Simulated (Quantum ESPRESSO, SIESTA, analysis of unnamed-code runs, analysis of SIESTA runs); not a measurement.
# MgF2 (P4_2/mnm):Mg_i (4-fold void), a ladder of methods on one cell (SIESTA), part 3 of 3

Question: at which Fermi levels does Mg_i (4-fold void) in MgF2 (P4_2/mnm) change its charge, and how much of the answer depends on the k-points? The model is a cell of 72 host atoms with 1 Mg put in.

SIESTA 5.4.2; SIESTA numerical-orbital DFT, PBEsol, DZP basis, PseudoDojo 0.4.1 potentials converted to PSML; charged supercells in a uniform background, point-charge correction with alignment at far sites.

So far. Step 2 (Band edges): The gap at this level is 6.66 eV.

## Step 3: Relaxing each charge state (continued)

Level of this step: SIESTA numerical-orbital DFT, PBEsol, DZP basis, PseudoDojo 0.4.1 potentials converted to PSML; relaxation of all atoms of a defect supercell at fixed charge in a uniform background (SIESTA).

Spin density in the ac plane at fractional y = 0.250, through the centre, with atoms of Mg within 0.45 Å of it.

Ten even steps from '_' (0.01 × 1e-2 e/Å³) to '@' (4.60 × 1e-2 e/Å³), each cell a mean:
```
____________________________________________________
____________________________________________________
____________________________________________________
____________..______________________________________
____________________________________________________
____________________________________________________
____________________________________________________
____________________________________________________
____________________________________________________
____________________________________________________
____________________________________________________
____________..________________________..____________
____________________________________________________
......________________________________________......
::::..________________________________________....::
::::..________________________________________....::
........______________________________________....__
@@__........____________________________..........--
--__::::....____________________________......::....
..::::::....__::____________________....__....::::..
::::......____..____________________..____......::::
......__________________________________________....
..________________________________________________..
____________________________________________________
```
Columns run along a (9.2 Å), rows up along c (9.3 Å). Atoms in or near the plane, at fractional coordinates: Mg at (0.29, 0.16), Mg at (0.25, 0.50), Mg at (0.25, 0.83), Mg at (0.71, 0.16), Mg at (0.75, 0.50), Mg at (0.75, 0.83), Mg at (0.00, 0.25).

Valence density in the ac plane at fractional y = 0.250, through the centre, with atoms of Mg within 0.45 Å of it. It is the smooth field of the valence electrons, not physical close to the nuclei.

Ten steps, logarithmic in the rise over the least value, from '_' (0 e/Å³) to '@' (20 e/Å³), each cell a mean:
```
____..::::............________....::........::..____
______................__________..............______
________..==##++::________________..--##**::________
________::%%@@@@==________________..##@@@@++________
________..**@@%%--________________..**@@%%==________
________..::==--..________________..::==--....______
____..................__________................____
____..::::......::::..________....::......::::::..__
____..::::............________....::......::::..____
______..............____________................____
________..==##**--________________..++##**::________
________..##@@@@++..______________::%%@@@@--________
________..++@@%%==________________..**@@%%--________
__________..----....____________....::--::..________
______................________................______
::..............::::....______..::::................
##==..............::..________....::............::**
@@##::................__________................==@@
@@**..____..--**++::____________..--**++..____..--%%
--::..____..##@@@@==____________..##@@@@==______..::
________....**@@%%==____________..##@@%%--__________
____........::====..______________::==--........____
____..::::............__________..........::::::..__
____..::--::..........________............::--::..__
```
Columns run along a (9.2 Å), rows up along c (9.3 Å). Atoms in or near the plane, at fractional coordinates: Mg at (0.29, 0.16), Mg at (0.25, 0.50), Mg at (0.25, 0.83), Mg at (0.71, 0.16), Mg at (0.75, 0.50), Mg at (0.75, 0.83), Mg at (0.00, 0.25).

The states that were run, at one point at (¼, ¼, ¼), on 1 MPI rank of Arm Neoverse V2, shared host:

```
charge  moment (μB)        outcome  structures computed  largest displacement of a host atom from its site (Å)  lowest empty less highest filled level (eV)
     0            0      converged                   13                                                   0.34                                         1.32
    +2            0      converged                   23                                                   0.39                                         6.96
    +1            1      converged                   15                                                   0.38                                         0.11
    −1            1  not converged                   91                                                      -                                            -
```

Against the host's sites the lattice moves most at charge +2 (0.39 Å); the smallest move among the states is 0.34 Å.

## Step 4: Corrections and levels

A charged cell interacts with its images and the background. The point-charge term, screened by the static dielectric constant, takes that out, and the potential far from the defect is aligned with the host's. Chemical potentials: F (F2 molecule) and Mg (hcp), run alike.

By state, in eV; the first energy still holds the atoms taken out or put in:

```
charge  moment (μB)  energy over the host, electrons at the valence top  point-charge term  potential shift at far sites  its spread  correction
     0            0                                            -1607.74              0.000                             -           -       0.000
    +1            1                                            -1614.54              0.410                        -0.047       0.090       0.363
    +2            0                                            -1621.46              1.638                        -0.134       0.088       1.371
```

Potentials at atomic sites for charge +1, some of the atoms; distances and the model charge refer to the site on which the defect was built:

```
atom  distance from that site (Å)  potential less the host's (eV)  point-charge model (eV)
 F40                        1.913                          -1.047                   -0.630
  F5                        2.660                           0.062                   -0.206
 Mg7                        3.310                          -0.016                   -0.048
 F51                        4.179                           0.010                    0.081
  F4                        4.191                          -0.502                    0.022
Mg14                        4.495                           0.139                    0.110
 F65                        4.957                          -0.009                    0.107
Mg55                        5.238                           0.054                    0.088
 F35                        5.498                           0.250                    0.173
Mg25                        5.710                           0.088                    0.150
Mg68                        6.459                           0.271                    0.201
```

Over the charge states the far sites scatter by a standard deviation of up to 0.09 eV about the model once its mean shift is taken off, which is the uncertainty of the alignment.

Limit set by the element alone; other compounds of these elements are not counted. Chemical potentials from the elements' reference states: F 0.00 eV, Mg -11.12 eV. Formation energy by charge state (F-rich; gap 6.66 eV):

```
charge  at valence top (eV)  at conduction bottom (eV)  correction included (eV)
    +2                 4.21                      17.52                      1.37
    +1                10.13                      16.79                      0.36
     0                16.56                      16.56                      0.00
```

```tsv
Fermi level (eV)	lowest formation energy (eV)
0.00	4.21
0.60	5.42
1.21	6.63
1.81	7.84
2.42	9.05
3.02	10.26
3.63	11.48
4.24	12.69
4.84	13.90
5.45	15.11
6.05	16.18
6.66	16.56
```

Limit set by the element alone; other compounds of these elements are not counted. Chemical potentials from the elements' reference states: Mg 0.00 eV, F -5.56 eV. Formation energies (Mg-rich), with the Fermi level at the valence top and at the conduction bottom (gap 6.66 eV):

```
charge  at valence top (eV)  at conduction bottom (eV)  correction included (eV)
    +2                -6.91                       6.41                      1.37
    +1                -0.99                       5.67                      0.36
     0                 5.45                       5.45                      0.00
```

(Fermi level (eV), lowest formation energy (eV)): (0.00, -6.91), (0.60, -5.70), (1.21, -4.49), (1.81, -3.28), (2.42, -2.07), (3.02, -0.86), (3.63, 0.36), (4.24, 1.57), (4.84, 2.78), (5.45, 3.99), (6.05, 5.06), (6.66, 5.45)

So at this level: (+2/+1) at 5.92 eV (6.93 without the correction) and (+1/0) at 6.44 eV (6.80 without the correction), in a gap of 6.66 eV. Before or after the correction (+2/+1) and (+1/0) lie near a band edge or past it: the carrier may then sit in a band, where the correction doesn't apply, so these need not be levels of a bound state.

## Step 5: SIESTA, PBEsol, DZP, 2×2×2

The k-points change from one point at (¼, ¼, ¼) to 2×2×2 shifted by half a step on the same structures. A defect state disperses through its periodic images, and a carrier in a host band fills it differently at other k-points; both move the energies of the states that hold these electrons.

Contents of defect.fdf:

```
SystemName                      Mg25F48
SystemLabel                     defect
NumberOfSpecies                 2
NumberOfAtoms                   73
%block ChemicalSpeciesLabel
  1   12 Mg
  2    9 F
%endblock ChemicalSpeciesLabel
LatticeConstant                 1.0 Ang
%block LatticeVectors
     9.236844000     0.000000000     0.000000000
     0.000000000     9.236844000     0.000000000
     0.000000000     0.000000000     9.294456000
%endblock LatticeVectors
AtomicCoordinatesFormat         Fractional
%block AtomicCoordinatesAndAtomicSpecies
     0.289690938     0.260219941     0.160447798  1
     0.001150285    -0.002928489    -0.002016363  1
[... 3 atom lines left out ...]
     0.104983369     0.411029243     0.179203065  2
[... 4 atom lines left out ...]
     0.161492713     0.144389036     0.319890158  2
     0.079866348     0.388403442     0.470398805  2
[... 27 atom lines left out ...]
     0.895011543     0.088836403     0.179644726  2
[... 4 atom lines left out ...]
     0.838068392     0.355305448     0.320037235  2
[... 27 atom lines left out ...]
    -0.000077083     0.250080547     0.250951427  1
%endblock AtomicCoordinatesAndAtomicSpecies
%block kgrid.MonkhorstPack
    2   0   0  0.50
    0   2   0  0.50
    0   0   2  0.50
%endblock kgrid.MonkhorstPack
XC.Functional                   GGA
XC.Authors                      PBEsol
PAO.BasisSize                   DZP
PAO.EnergyShift                 0.005 Ry
Mesh.Cutoff                     300 Ry
NetCharge                       2.0
OccupationFunction              FD
ElectronicTemperature           0.01 eV
MaxSCFIterations                150
SCF.MustConverge                true
SCF.Mixer.Method                Pulay
SCF.Mixer.Weight                0.2
SCF.Mixer.History               10
SCF.DM.Tolerance                1.0e-4
SCF.H.Tolerance                 1.0e-3 eV
WriteForces                     true
Charge.Mulliken                 end
SaveRho                         true
SaveElectrostaticPotential      true
Charge.Hirshfeld                end
Charge.Voronoi                  end
```

On the command line:

```
$ OMP_NUM_THREADS=1 siesta defect.fdf > defect.out
```

The log of the run:

```text
Version         : 5.4.2

                           ***********************
                           *  WELCOME TO SIESTA  *
                           ***********************

[...]
reinit: Reading from file defect.fdf

reinit: -----------------------------------------------------------------------
reinit: System Name: Mg25F48
reinit: -----------------------------------------------------------------------
reinit: System Label: defect
reinit: -----------------------------------------------------------------------

initatom: Reading input for the pseudopotentials and atomic orbitals ----------
Species number:   1 Atomic number:   12 Label: Mg
Species number:   2 Atomic number:    9 Label: F

[... pseudopotential checks and orbital generation ...]

prinput: Basis input

PAO.BasisType split

%block ChemicalSpeciesLabel
    1   12 Mg                      # Species index, atomic number, species label
    2    9 F                       # Species index, atomic number, species label
%endblock ChemicalSpeciesLabel

%block PAO.Basis                 # Define Basis set
# WARNING: This information might be incomplete!
Mg                    4                    # Species label, number of l-shells
 n=2   0   1                         # n, l, Nzeta
   2.491
   1.000
 n=3   0   2                         # n, l, Nzeta
   7.764      5.512
   1.000      1.000
 n=2   1   1                         # n, l, Nzeta
   2.793
   1.000
 n=3   1   1                         # n, l, Nzeta
   7.764
   1.000
F                     2                    # Species label, number of l-shells
 n=2   0   2                         # n, l, Nzeta
   3.462      2.100
   1.000      1.000
 n=2   1   2 P   1                   # n, l, Nzeta, Polarization, NzetaPol
   4.300      2.583
   1.000      1.000
[...]
1   -0.005573    0.009572   -0.000048
     2    0.001531    0.005023    0.001677
     3   -0.002362    0.011789   -0.006600
[...]
72   -0.016765   -0.010394   -0.001566
    73    0.003195   -0.000457    0.031794
   Tot    0.014077    0.018454   -0.006813
   Max    0.031794
   Res    0.007653    sqrt( Sum f_i^2 / 3N )
   Max    0.031794    constrained
[...]
Stress tensor Voigt[x,y,z,yz,xz,xy] (kbar):      -23.74      -23.67      -14.53        0.01        0.03        0.14
(Free)E + p*V (eV/cell)   -72514.0247
Target enthalpy (eV/cell)   -72524.2450
[...]
siesta: Final energy (eV):
siesta:  Band Struct. =  -17109.756063
siesta:       Kinetic =   44267.640516
siesta:       Hartree =   23232.093404
siesta:         Exch. =  -11665.008742
siesta:         Corr. =    -776.148732
siesta:   Exch.-corr. =  -12441.157473
siesta:  Ion-electron =  -92814.984327
siesta:       Ion-ion =  -34767.837165
siesta:         Total =  -72524.245045
siesta:         Fermi =      -5.257447
[...]
siesta: Stress tensor (static) (eV/Ang**3):
siesta:    -0.014819    0.000086    0.000017
siesta:     0.000086   -0.014775    0.000003
siesta:     0.000017    0.000003   -0.009071
[...]
siesta: Cell volume =        792.996360 Ang**3
[...]
siesta: Pressure (static):
siesta:                Solid            Molecule  Units
siesta:           0.00014037          0.00014138  Ry/Bohr**3
siesta:           0.01288831          0.01298088  eV/Ang**3
siesta:          20.64935667         20.79766710  kBar
[...]
mulliken: Qtot =      584.000

Mulliken Atomic Populations:
Atom #   charge [q] valence [e]  Species
     1     1.202277    8.797723  Mg
     2     1.216785    8.783215  Mg
     3    -0.606015    7.606015  F
     4    -0.594953    7.594953  F
     5    -0.550573    7.550573  F
[...]
7     1.216414    8.783586  Mg
[...]
68     1.217291    8.782709  Mg
[...]
71    -0.605180    7.605180  F
    72    -0.605460    7.605460  F
    73     1.083311    8.916689  Mg
 Total     2.000000

[...]
Job completed
```

On the kept structures the largest force at this level is 0.04 eV/Å, so they are close to rest here too.

By state, in eV; the first energy still holds the atoms taken out or put in:

```
charge  moment (μB)  energy over the host, electrons at the valence top  point-charge term  potential shift at far sites  its spread  correction
     0            0                                            -1607.74              0.000                             -           -       0.000
    +1            1                                            -1614.54              0.410                        -0.047       0.090       0.363
    +2            0                                            -1621.46              1.638                        -0.134       0.088       1.371
```

Against the first level the gap goes from 6.66 to 6.66 eV, and the level that moves most, (+1/0), from 6.44 to 6.43 eV. Both gaps come from the dense mesh of the unit cell, so this step does not test the gap.

## Step 6: Side by side

Gap and levels in eV, each above its own valence top:

```
           level of method   gap  (+2/+1)  (+1/0)           runs
SIESTA, PBEsol, DZP, k = ¼  6.66     5.92    6.44    relaxations
SIESTA, PBEsol, DZP, 2×2×2  6.66     5.92    6.43  single points
```

Formation energies in eV with the Fermi level at the valence top and the elements as references, each run at its own level:

```
           level of method     +2     +1     0
SIESTA, PBEsol, DZP, k = ¼  -6.91  -0.99  5.45
SIESTA, PBEsol, DZP, 2×2×2  -6.91  -0.99  5.45
```

## Step 7: What came out

| Quantity | Value |
| --- | --- |
| gap of the host (SIESTA, PBEsol) | 6.66 eV |
| level (plus 2/plus 1), SIESTA, PBEsol, DZP, k = ¼ | 5.92 eV above the valence top, near a band edge before or after the correction |
| level (plus 1/0), SIESTA, PBEsol, DZP, k = ¼ | 6.44 eV above the valence top, near a band edge before or after the correction |
| level (plus 2/plus 1), SIESTA, PBEsol, DZP, 2×2×2 | 5.92 eV above the valence top, near a band edge before or after the correction |
| level (plus 1/0), SIESTA, PBEsol, DZP, 2×2×2 | 6.43 eV above the valence top, near a band edge before or after the correction |

What this shows: At the level trusted most (SIESTA, PBEsol, DZP, 2×2×2) the charge changes at 5.92 eV (+2/+1) and 6.43 eV (+1/0) above the valence top, in a gap of 6.66 eV. Without the point-charge correction (+2/+1) and (+1/0) would lie near a band edge or past it, so the depth rests on a correction that holds for a bound carrier alone. At charge +1, 63 % of the majority spin on the atoms lies within 4 Å of the centre, against 36 % for an even spread over the atoms of the kind that holds most of it, between a bound and a band state. Charge −1 was not obtained at that level, so the range of the outermost state is not bounded on that side. (+2/+1) and (+1/0) reach a band edge before or after the correction; the carrier may then sit in a band, where the point-charge correction doesn't apply and the value depends on how these k-points fill the band, which is not corrected here. Not obtained: charge −1 with moment 1 μB (not converged). The formation energy turns negative for some Fermi levels (Mg-rich), which would push the Fermi level away from there. Only the charges 0, +1 and +2 were placed; others may be stable too. Limits: PBEsol makes the gap too small and tends to spread out bound carriers; where a gas molecule sets a chemical potential or the host's formation energy, its binding is uncorrected.

[Logs are printed without paths, hosts, clocks, repeated set-up lines and the standing remarks that a program may print on its own settings, such as how far it seeks lower states.]

[Hosts, paths, dates, database ids (printed as entryN), source tags and the programs' standing remarks are cut or masked in the printed files.]

[For some hosts the program warned that the k-mesh of the response run may be too coarse for force constants and the static dielectric constant; such warnings are not shown here.]

[Charge tables in the logs are Mulliken or Hirshfeld populations, whose sizes and signs can differ; where basis functions stand at a vacancy, SIESTA counts their charge against the missing atom's valence.]

[In relaxation paths of CP2K, step 0 can be the structure after the first move, since the trajectory file begins there, and the last row can be the final structure solved once more.]

[This study's Quantum ESPRESSO runs used version 7.5.]
